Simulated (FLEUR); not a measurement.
# Collinear magnetic orders of CoTe with FLEUR

Wanted: the moments of CoTe and the energy of each order that was tried.

Method: PBE with U = 3.5 eV on Co d; all-electron FLAPW, Dirac cores, scalar-relativistic bands, in FLEUR MaX-R8.1.

The database entry behind the starting cell differs from later determinations by our own check (0.1 to 0.3 % short, probably kX units), so it need not match the best structure at ambient conditions.

### Step 1. Starting point

The structure is hexagonal, space group P6_3/mmc (No. 194). Conventional cell: a = 3.886 Å, b = 3.886 Å, c = 5.360 Å, α = 90.00°, β = 90.00°, γ = 120.00°. Co has 6 Te at 2.61 Å and 2 Co at 2.68 Å nearest. Nearest to Te lie 6 Co at 2.61 Å. Farther neighbours and most contacts between anions are not listed.

As a file:

```xyz
4
Lattice="3.8860 0.0000 0.0000 -1.9430 3.3654 0.0000 0.0000 0.0000 5.3600" Properties=species:S:1:pos:R:3 pbc="T T T"
Co    0.0000    0.0000    0.0000
Co    0.0000    0.0000    2.6800
Te    0.0000    2.2436    1.3400
Te    1.9430    1.1218    4.0200
```

### Step 2. Start 1: ferro ++

The parallel start is the test of whether parallel moments hold. The U counters the self-interaction that shrinks the moments of a localised shell.

inpgen writes inp.xml from crystal.txt; cutoffs, mixing, functional, smearing and local orbitals are then set in the file. The k list default-1 (kpts.xml, not shown) is a Γ-centred 8×8×4 mesh; where the ranks do not divide the number of points, some are split in two of half the weight.

inp.xml reads:

```
<?xml version="1.0" encoding="UTF-8" standalone="no"?>
<fleurInput fleurInputVersion="0.39">
   <comment>
      CoTe
   </comment>
   <calculationSetup>
      <cutoffs Kmax="3.6" Gmax="10.8" GmaxXC="10.8" numbands="0"/>
      <scfLoop itmax="120" minDistance="0.0001" maxIterBroyd="15" imix="Anderson" alpha="0.05" precondParam="0.0" spinf="2.0" sdNocoIR="T"/>
      <coreElectrons ctail="T" frcor="F" kcrel="0" coretail_lmax="0"/>
      <xcFunctional name="pbe" relativisticCorrections="F"/>
      <magnetism jspins="2"/>
      <soc l_soc="F" theta="0.0" phi="0.0" spav="F"/>
      <expertModes spex="0" secvar="F"/>
      <geometryOptimization l_f="F" forcealpha="1.0" forcemix="BFGS" epsdisp="0.00001" epsforce="0.00001"/>
      <ldaU l_linMix="F" mixParam="0.05" spinf="1.0"/>
   </calculationSetup>
   <cell>
      <bzIntegration valenceElectrons="66.0" mode="hist" fermiSmearingEnergy="0.00183747">
         <kPointListSelection listName="default-1"/>
         <xi:include xmlns:xi="http://www.w3.org/2001/XInclude" href="kpts.xml"> </xi:include>
      </bzIntegration>
      <xi:include xmlns:xi="http://www.w3.org/2001/XInclude" href="sym.xml"> </xi:include>
      <bulkLattice scale="1.0">
         <bravaisMatrix>
            <row-1>    7.3434757201955998     0.0000000000000000     0.0000000000000000</row-1>
            <row-2>   -3.6717378600977999     6.3596365257516565     0.0000000000000000</row-2>
            <row-3>    0.0000000000000000     0.0000000000000000    10.1289320278560009</row-3>
         </bravaisMatrix>
      </bulkLattice>
   </cell>
   <atomSpecies>
      <species name="Cobalt (Co3.000" element="Co" atomicNumber="27">
         <mtSphere radius="2.41" gridPoints="797" logIncrement="0.015"/>
         <atomicCutoffs lmax="10" lnonsphr="8"/>
         <electronConfig flipSpins="F">
            <coreConfig>(1s1/2) (2s1/2) (2p1/2) (2p3/2)</coreConfig>
            <valenceConfig>(3s1/2) (3p1/2) (3p3/2) (4s1/2) (3d3/2) (3d5/2)</valenceConfig>
            <stateOccupation state="(3d3/2)" spinUp="2.0" spinDown="0.8"/>
            <stateOccupation state="(3d5/2)" spinUp="3.0" spinDown="1.2"/>
         </electronConfig>
         <energyParameters s="4" p="4" d="3" f="4"/>
         <ldaU l="2" U="3.5" J="0.0" l_amf="F"/>
         <lo type="SCLO" l="0" n="3" eDeriv="0"/>
         <lo type="SCLO" l="1" n="3" eDeriv="0"/>
      </species>
      <species name="Tellurium (Te)" element="Te" atomicNumber="52">
         <mtSphere radius="2.41" gridPoints="797" logIncrement="0.016"/>
         <atomicCutoffs lmax="10" lnonsphr="8"/>
         <electronConfig flipSpins="F">
            <coreConfig>(1s1/2) (2s1/2) (2p1/2) (2p3/2) (3s1/2) (3p1/2) (3p3/2) (4s1/2) (3d3/2) (3d5/2) (4p1/2) (4p3/2)</coreConfig>
            <valenceConfig>(5s1/2) (4d3/2) (4d5/2) (5p1/2) (5p3/2)</valenceConfig>
            <stateOccupation state="(5p1/2)" spinUp="0.666667" spinDown="0.666667"/>
            <stateOccupation state="(5p3/2)" spinUp="1.333333" spinDown="1.333333"/>
         </electronConfig>
         <energyParameters s="5" p="5" d="5" f="4"/>
         <lo type="SCLO" l="2" n="4" eDeriv="0"/>
      </species>
   </atomSpecies>
   <atomGroups>
      <atomGroup species="Cobalt (Co3.000">
         <relPos label="                   1">.0000000000 .0000000000 .0000000000</relPos>
         <relPos label="                   2">.0000000000 .0000000000 1.000/2.000</relPos>
         <force calculate="T" relaxXYZ="TTT"/>
      </atomGroup>
      <atomGroup species="Tellurium (Te)">
         <relPos label="                   3">1.000/3.000 -1.000/3.000 1.000/4.000</relPos>
         <relPos label="                   4">-1.000/3.000 1.000/3.000 -1.000/4.000</relPos>
         <force calculate="T" relaxXYZ="TTT"/>
      </atomGroup>
   </atomGroups>
   <output dos="F" band="F" slice="F">
      <bandDOS minEnergy="-.5*Htr" maxEnergy="0.5*Htr" sigma="0.015" storeEVData="T"/>
      <plotting iplot="0" polar="F">
         <plot TwoD="T" vec1="  1.0  0.0  0.0" vec2="  0.0  1.0  0.0" vec3="  0.0  0.0  1.0" zero="  0.0  0.0  0.0" file="plot"/>
      </plotting>
      <moessbauerParams electricFieldGradient="F" isomerShift="F" coreHyperfine="F" valenceHyperfine="F"/>
   </output>
</fleurInput>
```

crystal.txt reads:

```
CoTe
&input film=F cartesian=F /
3.88600000000  0.00000000000  0.00000000000
-1.94300000000  3.36537471910  0.00000000000
0.00000000000  0.00000000000  5.36000000000
1.8897261246
1.0 1.0 1.0

4
27 0.00000000000  0.00000000000  0.00000000000 : 3.000
27 0.00000000000  0.00000000000  0.50000000000 : 3.000
52 0.33333333333  0.66666666667  0.25000000000
52 0.66666666667  0.33333333333  0.75000000000

&kpt div1=8 div2=8 div3=4 gamma=T /
```

Started as:

```bash
$ OMP_NUM_THREADS=1 inpgen -f crystal.txt > inpgen.log  # inp.xml is then edited as shown
$ OMP_NUM_THREADS=1 mpirun -n 8 fleur_MPI > fleur.log
```

The program printed:

```text
Welcome to FLEUR        (www.flapw.de)
      MaX-Release 8.1          (www.max-centre.eu)

 ========== k-point set info ==========
 Selected k-point list: default-1
 k-point list type: mesh
 0 x 0 x 0
 Number of k points: 32

 ------------Calculation Setup---------------------------
 Number of MPI-tasks      :            8
 Number of PE/node        :            8
 Number of OMP-threads    :            1
 k-points in parallel     :            8
 pe's per k-point         :            1
 No of k-point loops      :            4
 Eigenvalue solver        :       lapack
 Number of basis functions:          428
 Approximate size of matrices (H+S) per k-point:         0.003 GB
 --------------------------------------------------------
 no density matrix found ... skipping LDA+U
 Reset of history
 Iteration:     1   Distance:      41.91227557 me/bohr^3
 Iteration:     2   Distance:      37.83667987 me/bohr^3
 Iteration:     3   Distance:      31.66412410 me/bohr^3
 Iteration:     4   Distance:      25.91502539 me/bohr^3
 Iteration:     5   Distance:      15.57472449 me/bohr^3
 Iteration:     6   Distance:       9.68262863 me/bohr^3
 Iteration:     7   Distance:       7.28454258 me/bohr^3
 Iteration:     8   Distance:       3.71465016 me/bohr^3
 Iteration:     9   Distance:       1.98852271 me/bohr^3
 Iteration:    10   Distance:       1.58575630 me/bohr^3
[... 20 iterations left out ...]
 Iteration:    31   Distance:       0.02399377 me/bohr^3
 Iteration:    32   Distance:       0.01962074 me/bohr^3
 Iteration:    33   Distance:       0.00869335 me/bohr^3
 Iteration:    34   Distance:       0.00403323 me/bohr^3
 Iteration:    35   Distance:       0.00464241 me/bohr^3
 Iteration:    36   Distance:       0.00298454 me/bohr^3
 Iteration:    37   Distance:       0.00053959 me/bohr^3
 Iteration:    38   Distance:       0.00057281 me/bohr^3
 Iteration:    39   Distance:       0.00014332 me/bohr^3
 Iteration:    40   Distance:       0.00006837 me/bohr^3

 ********************************************************************
 Run finished successfully
 Stop message:
   all done
 ********************************************************************

--- out.xml (last complete iteration) ---
<iteration numberForCurrentRun="   40" overallNumber="   40">
         [... left out ...]
         <bandgap value="0.0322269939" units="eV"/>
         <sumValenceSingleParticleEnergies value="-46.4290064068" units="Htr"/>
         <FermiEnergy value="0.3764172207" units="Htr"/>
         <valenceDensity>
            <mtCharges spin="1">
               <mtCharge atomType="1" total="8.9043735" s="1.2019964" p="3.2268087" d="4.4587915" f="0.0136106"/>
               <mtCharge atomType="2" total="6.6606706" s="0.6972515" p="0.9192560" d="5.0255877" f="0.0151225"/>
            </mtCharges>
            <mtCharges spin="2">
               <mtCharge atomType="1" total="7.4835229" s="1.1884773" p="3.2197088" d="3.0570419" f="0.0150446"/>
               <mtCharge atomType="2" total="6.8154172" s="0.6778512" p="1.1031152" d="5.0188589" f="0.0126814"/>
            </mtCharges>
            <spinDependentCharge spin="1" total="34.1919635" interstitial="3.0618754" mtSpheres="31.1300881"/>
            <spinDependentCharge spin="2" total="31.8080365" interstitial="3.2101561" mtSpheres="28.5978804"/>
            <totalCharge value="66.0000000000"/>
         </valenceDensity>
         [... left out ...]
         <allElectronCharges>
            <spinDependentCharge spin="1" total="80.1919635" interstitial="3.0629771" mtSpheres="77.1289865"/>
            <spinDependentCharge spin="2" total="77.8080365" interstitial="3.2112685" mtSpheres="74.5967679"/>
            <totalCharge value="157.9999999804"/>
         </allElectronCharges>
         <magneticMomentsInMTSpheres units="muBohr">
            <globalMagMoment atomType="1" vec="0.00000   0.00000   1.42085"/>
            <localMagMoment atomType="1" vec="0.00000   0.00000   1.42085"/>
            <globalMagMoment atomType="2" vec="0.00000   0.00000  -0.15474"/>
            <localMagMoment atomType="2" vec="0.00000   0.00000  -0.15474"/>
         </magneticMomentsInMTSpheres>
         <moessbauerParams unitsHFF="kG" unitsIS="e/bohr^3" unitsEFG="Htr/bohr^2">
         </moessbauerParams>
         <totalEnergy value="   -16380.5897867441" units="Htr">
            <sumOfEigenvalues value="    -9843.1376399058">
               <coreElectrons value="-9796.7086334989"/>
               <valenceElectrons value="-46.4290064068"/>
            </sumOfEigenvalues>
            <densityCoulombPotentialIntegral value="-26432.1890717847"/>
            <densityEffectivePotentialIntegral value="-27047.6254192623"/>
            <chargeDenXCDenIntegral value="-472.0946504599"/>
            <FockExchangeEnergyValence value="0.0000000000"/>
            <FockExchangeEnergyCore value="0.0000000000"/>
            <atomTypeDependentContributions atomType="1">
               <electronNucleiInteractionDifferentMTs value="3342.1195874622"/>
               <MadelungTerm value="-16.2886420140"/>
            </atomTypeDependentContributions>
            <atomTypeDependentContributions atomType="2">
               <electronNucleiInteractionDifferentMTs value="16471.9758324720"/>
               <MadelungTerm value="-67.3288841195"/>
            </atomTypeDependentContributions>
            <dftUCorrection value="-0.8245663194"/>
            <tkbTimesEntropy value="0.0004950738"/>
            <freeEnergy value="-16380.5902818178"/>
            <extrapolationTo0K value="-16380.5900342810"/>
         </totalEnergy>
         <ldaUDensityMatrix>
            <densityMatrixFor spin="1" atomType="1" uIndex="1" l="2" U="3.50000000" J="0.00000000">
               (+0.88554,+0.00000) (+0.00000,+0.00000) (+0.00000,+0.00000) (+0.00000,-0.01690) (+0.00000,+0.00000)
               (+0.00000,+0.00000) (+0.90086,+0.00000) (+0.00000,+0.00000) (+0.00000,+0.00000) (+0.00000,+0.01690)
               (+0.00000,+0.00000) (+0.00000,+0.00000) (+0.88601,+0.00000) (+0.00000,+0.00000) (+0.00000,+0.00000)
               (+0.00000,+0.01690) (+0.00000,+0.00000) (+0.00000,+0.00000) (+0.90086,+0.00000) (+0.00000,+0.00000)
               (+0.00000,+0.00000) (+0.00000,-0.01690) (+0.00000,+0.00000) (+0.00000,+0.00000) (+0.88554,+0.00000)
            </densityMatrixFor>
            <densityMatrixFor spin="2" atomType="1" uIndex="1" l="2" U="3.50000000" J="0.00000000">
               (+0.67393,+0.00000) (+0.00000,+0.00000) (+0.00000,+0.00000) (+0.00000,-0.31939) (+0.00000,+0.00000)
               (+0.00000,+0.00000) (+0.41536,+0.00000) (+0.00000,+0.00000) (+0.00000,+0.00000) (+0.00000,+0.31939)
               (+0.00000,+0.00000) (+0.00000,+0.00000) (+0.87846,+0.00000) (+0.00000,+0.00000) (+0.00000,+0.00000)
               (+0.00000,+0.31939) (+0.00000,+0.00000) (+0.00000,+0.00000) (+0.41536,+0.00000) (+0.00000,+0.00000)
               (+0.00000,+0.00000) (+0.00000,-0.31939) (+0.00000,+0.00000) (+0.00000,+0.00000) (+0.67393,+0.00000)
            </densityMatrixFor>
         </ldaUDensityMatrix>
         <ldaUDensityMatrixConvergence>
            <distance spin="1" distance="0.000001"/>
            <distance spin="2" distance="0.000002"/>
         </ldaUDensityMatrixConvergence>
         <densityConvergence units="me/bohr^3">
            <chargeDensity spin="1" distance="0.0000257303"/>
            <chargeDensity spin="2" distance="0.0000452882"/>
            <overallChargeDensity distance="0.0000274189"/>
            <spinDensity distance="0.0000683692"/>
         </densityConvergence>
      </iteration>
```

Elapsed: 38 s, on 8 MPI ranks of Arm Neoverse V2, shared host; peak memory 0.46 GiB.

Spin moment in the muffin-tin sphere by atom:

```tsv
atom	spin moment in the muffin-tin sphere (μB)
Co1	1.42
Co2	1.42
Te3	-0.15
Te4	-0.15
```

This step gave:

| Item | Value |
| --- | --- |
| free energy | -445738.5691 eV |
| program's band gap on this mesh (in a metal only a level spacing) | 0.03223 eV |
| magnetization | 2.384 μB |
| final state | ferromagnetic, with opposed induced moments |

After 40 cycles the largest moment stands at 1.42 μB.

(Part 1 of 3 ends here.)

[Logs and program files are shortened in this print: banners, set-up blocks, solver, clock and traceback lines can be left out without a mark of their own.]

[Logs are printed without paths, hosts, clocks, repeated set-up lines and the standing remarks that a program may print on its own settings, such as how far it seeks lower states.]

[Hosts, paths, dates, database ids (printed as entryN), source tags and the programs' standing remarks are cut or masked in the printed files.]

[Where a cell is said to come from a database of computed structures, the database is the Materials Project.]
